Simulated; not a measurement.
# Na_C (−2) in a 128-atom cell of C (Fd-3m), part 2 of 2

Aim: the structure, spin and electronic states of Na_C in C (Fd-3m) with charge −2. The model is a cell of 128 host atoms with 1 C taken out and 1 Na put in.

Plane-wave PAW DFT, PBEsol; relaxation and single points of a defect supercell at fixed charge in a uniform background.

So far: The structure; Geometry, PBEsol; Geometry.

### 4. Single point on the relaxed structure

Level of this step: plane-wave PAW DFT, PBEsol; single point of a charged defect supercell on the structure relaxed with PBEsol; PAW set soft_1.

Defect states can disperse in a cell of this size, so the energy is taken again at a 2×2×2 shifted mesh, on the relaxed structure. This run also reports how far each state near the gap is spread, and the spin density at the nuclei.

The sampling is now a 2×2×2 shifted mesh.

qm2_M1.point/input.yaml

```yaml
crystal:
  checkpoint: "../qm2_M1.relax_smeared.run"
  host: checkpoint
total_charge: -2
basis:
  ecutwfc: 420
  xc_grid: 2
hamiltonian:
  xc: pbesol
  pseudopotentials: { kind: paw, paw: { folder: soft_1 }, xc_functional: pbe }
kpoints:
  mp_grid: { grid: [2, 2, 2], shift: [0.5, 0.5, 0.5] }
magnetization:
  spin_polarized: true
  initial_magnetization: 1
  spin_locking: { lock_magnetization: hard }
scf:
  occupations: { method: fermi_dirac, width: 0.01 }
  max_iter: 100
output:
  forces: true
  eigenvalues: true
  charged_corrections:
    epsilon: 5.87
    static_epsilon: 5.87
    defect_position: [0.5, 0.5, 0.5]
  eigenstates: { localisation: true }
  populations: true
  efg: {}
checkpoint:
  read: "../qm2_M1.relax_smeared.run"
  write: "../qm2_M1.point.run"
  compress: false
  write_wavefunctions: false
  write_every: 100000
```

On the command line:

```console
dft run input.yaml --threads 4 --pin off --max-ram 15073MiB --backend cpu --events-out ev --progress --plain --runs-dir out
```

Numbers of over 12 decimals in the logs are rounded to 6 here.

What it wrote:

```text
[...]
crystal.checkpoint: the structure is that of <dir>, a `relax` run, at its step 13: its result, under pbesol at a charge of -2 e; 128 atoms read, 0 with a starting moment; crystal.structure_sha256 for this input is
[...]
Crystal: 128 atoms, lattice volume = 718.100 Å³
Basis set: ecut = 420 eV, 14163 PW (Γ), exchange–correlation on 144×144×144 points (8 copies of the dense FFT grid, shifted against one another)
Bands: 388, of which v1, the nominal top of the filled ones, is band 260 counted from 1 (259 counted from 0)
Symmetry: 1 space group operations
[...]
k-points: 4 of 8 (time reversal used)
[...]
SCF iter  15: F=-32757.790410 eV  HF=-32757.790410 eV  |F-HF|=1.57e-9  |Δ(HF+E_count)|=  7.28e-11  Δρ=3.66e-7 (↑3.07e-8 ↓3.66e-7)  dr2=1.99e-9  dr2_m=2.21e-10  M=1.000 μB ∫|m|=1.103 μB  ethr=1.04e-12  ⟨swp⟩=2.0  Hψ=5210  notcnv=0
SCF 1 converged in 15 iterations: F = -32757.790410 eV  dr2 = 1.99e-9
[...]
SCF converged after 15 iterations
Stability checked in part: among states of this total moment the steps that led to this state did not find it unstable. No probe was made; neither looks for a lower state of another moment (fixed_total_moment; see scf.lower_state_search)
Magnetization: 1.0000 μB (260.0000 up, 259.0000 down)
Absolute magnetization: 1.1037 μB (∫|ρ↑−ρ↓|, with the PAW one-centre terms)
[...]
Per-site moments (μB) at R_I (Å): [(-5.916851566370513e-5, 0.634641), (0.00016885, 0.634205), (-6.82504428829638e-5, 0.634019), [... 125 left out ...]
Free energy (F): -32757.790410 eV
[...]
Internal energy: -32757.779043 eV  (E = F + TS)
E sigma→0 (E₀):  -32757.784726 eV
Entropy (-TS):   -0.011367 eV (-0.089 meV/atom)
Fermi energy:    16.236599 (↑ 16.934144, ↓ 16.236599) eV
[...]
--- Forces (eV/Å), atoms counted from 1 ---
  atom   1  C      0.03649668     0.03589130     0.03554691
  atom   2  C     -0.03389504    -0.03463411    -0.03411283
  [... 51 atoms left out ...]
  atom  54  C     -0.14106968     0.07469345     0.08093439
  [... 6 atoms left out ...]
  atom  61  C      0.03534240     0.01832909    -0.05075597
  [... 16 atoms left out ...]
  atom  78  C      0.07160222    -0.13595319     0.07241072
  [... 5 atoms left out ...]
  atom  84  C      0.08077302     0.07440394    -0.14093368
  atom  85  Na     0.09178794     0.10602016     0.09403832
  atom  86  C     -0.08630562    -0.09223348    -0.08888165
  atom  87  C      0.05137562     0.05004584    -0.20856577
  [... 3 atoms left out ...]
  atom  91  C     -0.04749065     0.01789738     0.03495545
  [... 1 atom left out ...]
  atom  93  C      0.05152853    -0.20762866     0.05128384
  [... 23 atoms left out ...]
  atom 117  C     -0.20989732     0.04895695     0.05022362
  [... 11 atoms left out ...]
  max |Σ_I F_I| component: 2.87e-5 eV/Å
--- PAW observables at the nuclei: V_zz in 10²¹ V/m², potentials from the cell's mean, atoms counted from 1 ---
  [... 106 lines on atoms farther from the defect left out ...]
  atom  54  C  V_zz =    -5.839424   η = 0.0168   by run symmetry: allowed
            electrostatic potential = -422.259936 V   contact ρ = 859.267666 e/Å³   contact ρ_s (e/Å³): all electrons +0.093279, valence +0.274927
  [... 12 lines on atoms farther from the defect left out ...]
  atom  61  C  V_zz =    -1.120326   η = 0.0612   by run symmetry: allowed
[...]
atom  78  C  V_zz =    -5.876158   η = 0.0173   by run symmetry: allowed
[...]
atom  84  C  V_zz =    -5.845964   η = 0.0169   by run symmetry: allowed
[...]
atom  85  Na V_zz =    -0.497809   η = 0.0746   by run symmetry: allowed
[...]
atom  86  C  V_zz =    -6.789049   η = 0.0009   by run symmetry: allowed
[...]
atom  87  C  V_zz =    -1.350215   η = 0.1235   by run symmetry: allowed
[...]
atom  91  C  V_zz =    -1.121614   η = 0.0617   by run symmetry: allowed
[...]
atom  93  C  V_zz =    -1.350306   η = 0.1260   by run symmetry: allowed
[...]
atom 117  C  V_zz =    -1.350554   η = 0.1231   by run symmetry: allowed
[...]
--- Charged-cell corrections in eV (Makov–Payne, q = -2.000 e, ε = 5.870) ---
[...]
E_corr1          = +1.582420  (monopole, q²α_M/2εL)
[...]
--- Band table (eV; the first three rows and the last of 8) ---
[...]
[... further k-points left out ...]
--- Löwdin populations: 128 sites ---
  site symbol       q [e]    m [muB]
     0      C      3.9973    -0.0001
     1      C      3.9984     0.0002
  [... 51 atoms left out ...]
    53      C      4.3379     0.2348
  [... 6 atoms left out ...]
    60      C      3.9891    -0.0055
  [... 16 atoms left out ...]
    77      C      4.3407     0.2290
  [... 5 atoms left out ...]
    83      C      4.3384     0.2338
    84     Na      8.2158     0.0055
    85      C      4.4050     0.0869
    86      C      3.9841    -0.0016
  [... 3 atoms left out ...]
    90      C      3.9891    -0.0055
  [... 1 atom left out ...]
    92      C      3.9843    -0.0016
  [... 23 atoms left out ...]
   116      C      3.9841    -0.0015
  [... 11 atoms left out ...]
  spilling = 0.003408 (of n_electrons = 519.000000)
```

Wall time 4.6 min (4 threads of Arm Neoverse V2, shared host); peak memory 5.5 GiB.

Reading the cycles: dr2 is the Hartree energy of the density residual (eV), the measure of convergence; HF is the Harris–Foulkes estimate of the energy, which meets the free energy F at convergence.

Under PBEsol at a 2×2×2 shifted mesh the largest force component on this structure is 0.21 eV/Å, so it isn't at rest in these settings.

States next to the filling edge at the first k-point, on the run's own zero (eigenstates.tsv). The participation number counts the atoms that a state is spread over, of 128; bands count from 0.

| spin | band | energy (eV) | occupation | participation | largest share on | share |
| --- | --- | --- | --- | --- | --- | --- |
| down | 254 | 13.121 | 1.00 | 121.1 | C80 | 0.01 |
| down | 255 | 13.121 | 1.00 | 121.1 | C92 | 0.01 |
| down | 256 | 14.176 | 1.00 | 14.5 | C78 | 0.12 |
| down | 257 | 16.023 | 1.00 | 6.0 | C86 | 0.39 |
| down | 258 | 16.233 | 0.58 | 7.4 | C78 | 0.33 |
| down | 259 | 16.235 | 0.55 | 7.4 | C54 | 0.27 |
| down | 260 | 18.010 | 0.00 | 109.7 | C52 | 0.01 |
| down | 261 | 18.011 | 0.00 | 109.8 | C101 | 0.01 |
| down | 262 | 18.077 | 0.00 | 113.7 | C9 | 0.02 |
| down | 263 | 18.078 | 0.00 | 114.1 | C94 | 0.02 |
| down | 264 | 18.079 | 0.00 | 112.4 | C43 | 0.02 |
| up | 254 | 13.104 | 1.00 | 119.9 | C80 | 0.01 |
| up | 255 | 13.104 | 1.00 | 119.9 | C84 | 0.01 |
| up | 256 | 13.879 | 1.00 | 14.2 | C54 | 0.13 |
| up | 257 | 15.829 | 1.00 | 5.6 | C86 | 0.40 |
| up | 258 | 15.849 | 1.00 | 7.3 | C54 | 0.27 |
| up | 259 | 15.854 | 1.00 | 6.8 | C78 | 0.35 |
| up | 260 | 18.002 | 0.00 | 110.3 | C52 | 0.01 |
| up | 261 | 18.003 | 0.00 | 110.4 | C31 | 0.01 |
| up | 262 | 18.070 | 0.00 | 113.9 | C9 | 0.02 |
| up | 263 | 18.070 | 0.00 | 114.1 | C94 | 0.01 |
| up | 264 | 18.073 | 0.00 | 112.4 | C43 | 0.02 |

Valence electrons by atom (Löwdin), nearest atoms first, with the excess over far atoms of the same element, which can also hold differences between inequivalent host sites (the log counts sites from 0):

| atom | distance from the centre (Å) | electrons | excess |
| --- | --- | --- | --- |
| Na85 | 0.08 | 8.216 | - |
| C86 | 1.84 | 4.405 | 0.407 |
| C54 | 1.90 | 4.338 | 0.339 |
| C84 | 1.90 | 4.338 | 0.340 |
| C78 | 1.91 | 4.341 | 0.342 |
| C93 | 2.53 | 3.984 | -0.014 |
| C87 | 2.53 | 3.984 | -0.014 |
| C117 | 2.54 | 3.984 | -0.014 |

The largest moments in the atoms' spheres: C54 0.10, C84 0.10, C78 0.10, C86 0.04, Na85 0.03, C24 0.01 μB.

Isotropic hyperfine couplings from the contact spin densities (Fermi contact term with core polarisation, no dipolar part), the largest:

| atom | isotope | distance from the centre (Å) | contact spin density (e/Å³) | A (MHz) |
| --- | --- | --- | --- | --- |
| C54 | 13C | 1.90 | 0.0933 | 15.5 |
| C84 | 13C | 1.90 | 0.0932 | 15.5 |
| C78 | 13C | 1.91 | 0.0931 | 15.5 |
| C22 | 13C | 3.90 | 0.0812 | 13.5 |
| C82 | 13C | 3.90 | 0.0809 | 13.5 |
| C70 | 13C | 3.90 | 0.0794 | 13.2 |
| C30 | 13C | 3.89 | 0.0663 | 11.1 |
| Na85 | 23Na | 0.08 | -0.0630 | -11.0 |
| C90 | 13C | 3.90 | 0.0661 | 11.0 |
| C24 | 13C | 3.90 | 0.0656 | 10.9 |

From the caveats of place-levels on the PBEsol run of this state at a 2×2×2 shifted mesh, each cut to its opening words:

- charge −2 (1 μB): it parts from the run that its charge is read beside by 2 carriers, of which the mean alone is read, by its potential at epsilon 5.87, taken for that of held [...]
- charge −2 (1 μB): its alignment with the host at atomic sites is doubtful: the mean over the far sites moves by +0.0794 eV from their farther parts to their nearer, more than [...]

### 5. Outcome

| Property | Result |
| --- | --- |
| charge | −2 |
| total moment | 1.00 μB, locked in the input |
| energy gained in the first finished relaxation of this state as set up | 17.20 eV, from the randomly displaced start |
| largest displacement from the ideal sites | 0.37 Å |
| neighbours of Na85 | C 1.88, C 1.88, C 1.88, C 1.92, C 2.48, C 2.48, C 2.48 Å |
| correction by place-levels, image charge and alignment (PBEsol) | 1.33 eV |
| move of Na85 off its site | 0.08 Å |
| states at the filling edge | filled in part |

At charge −2 the cell relaxes by 17.20 eV from its start (a figure that depends in part on that start) in its first finished relaxation; after the last one (PBEsol) atoms stand up to 0.37 Å from the ideal sites. place-levels (PBEsol) holds charge −2 at 1 μB, and puts (−1/−2) at 3.53 eV above the valence top, with a gap of 4.02 eV. The energy fell by 17.197 eV from the randomly displaced start; against the sites as typed, C54 ends farthest off, by 0.37 Å, once the mean shift is taken out. Against a neutral run at the same places, place-levels reads the difference in charge as narrow (1.42 Å where it is widest against the cell, wide from 1.42 Å); the carrier so read can be that of either run. Under PBEsol at a 2×2×2 shifted mesh, some levels at the filling edge are filled in part, under a smearing of 0.01 eV. Fixed occupations did not converge here, and a width of 0.01 eV did. Keep in mind: PBEsol makes the gap too small and tends to spread out bound carriers; force components of up to 0.21 eV/Å remain in a run at the final settings.

[Logs are printed without paths, hosts, clocks, repeated set-up lines and the standing remarks that a program may print on its own settings, such as how far it seeks lower states.]

[Hosts, paths, dates, database ids (printed as entryN), source tags and the programs' standing remarks are cut or masked in the printed files.]

[A defect's name tells the site on which it was built; relaxed atoms can leave that site.]

[For some hosts the program warned that the k-mesh of the response run may be too coarse for force constants and the static dielectric constant; such warnings are not shown here.]
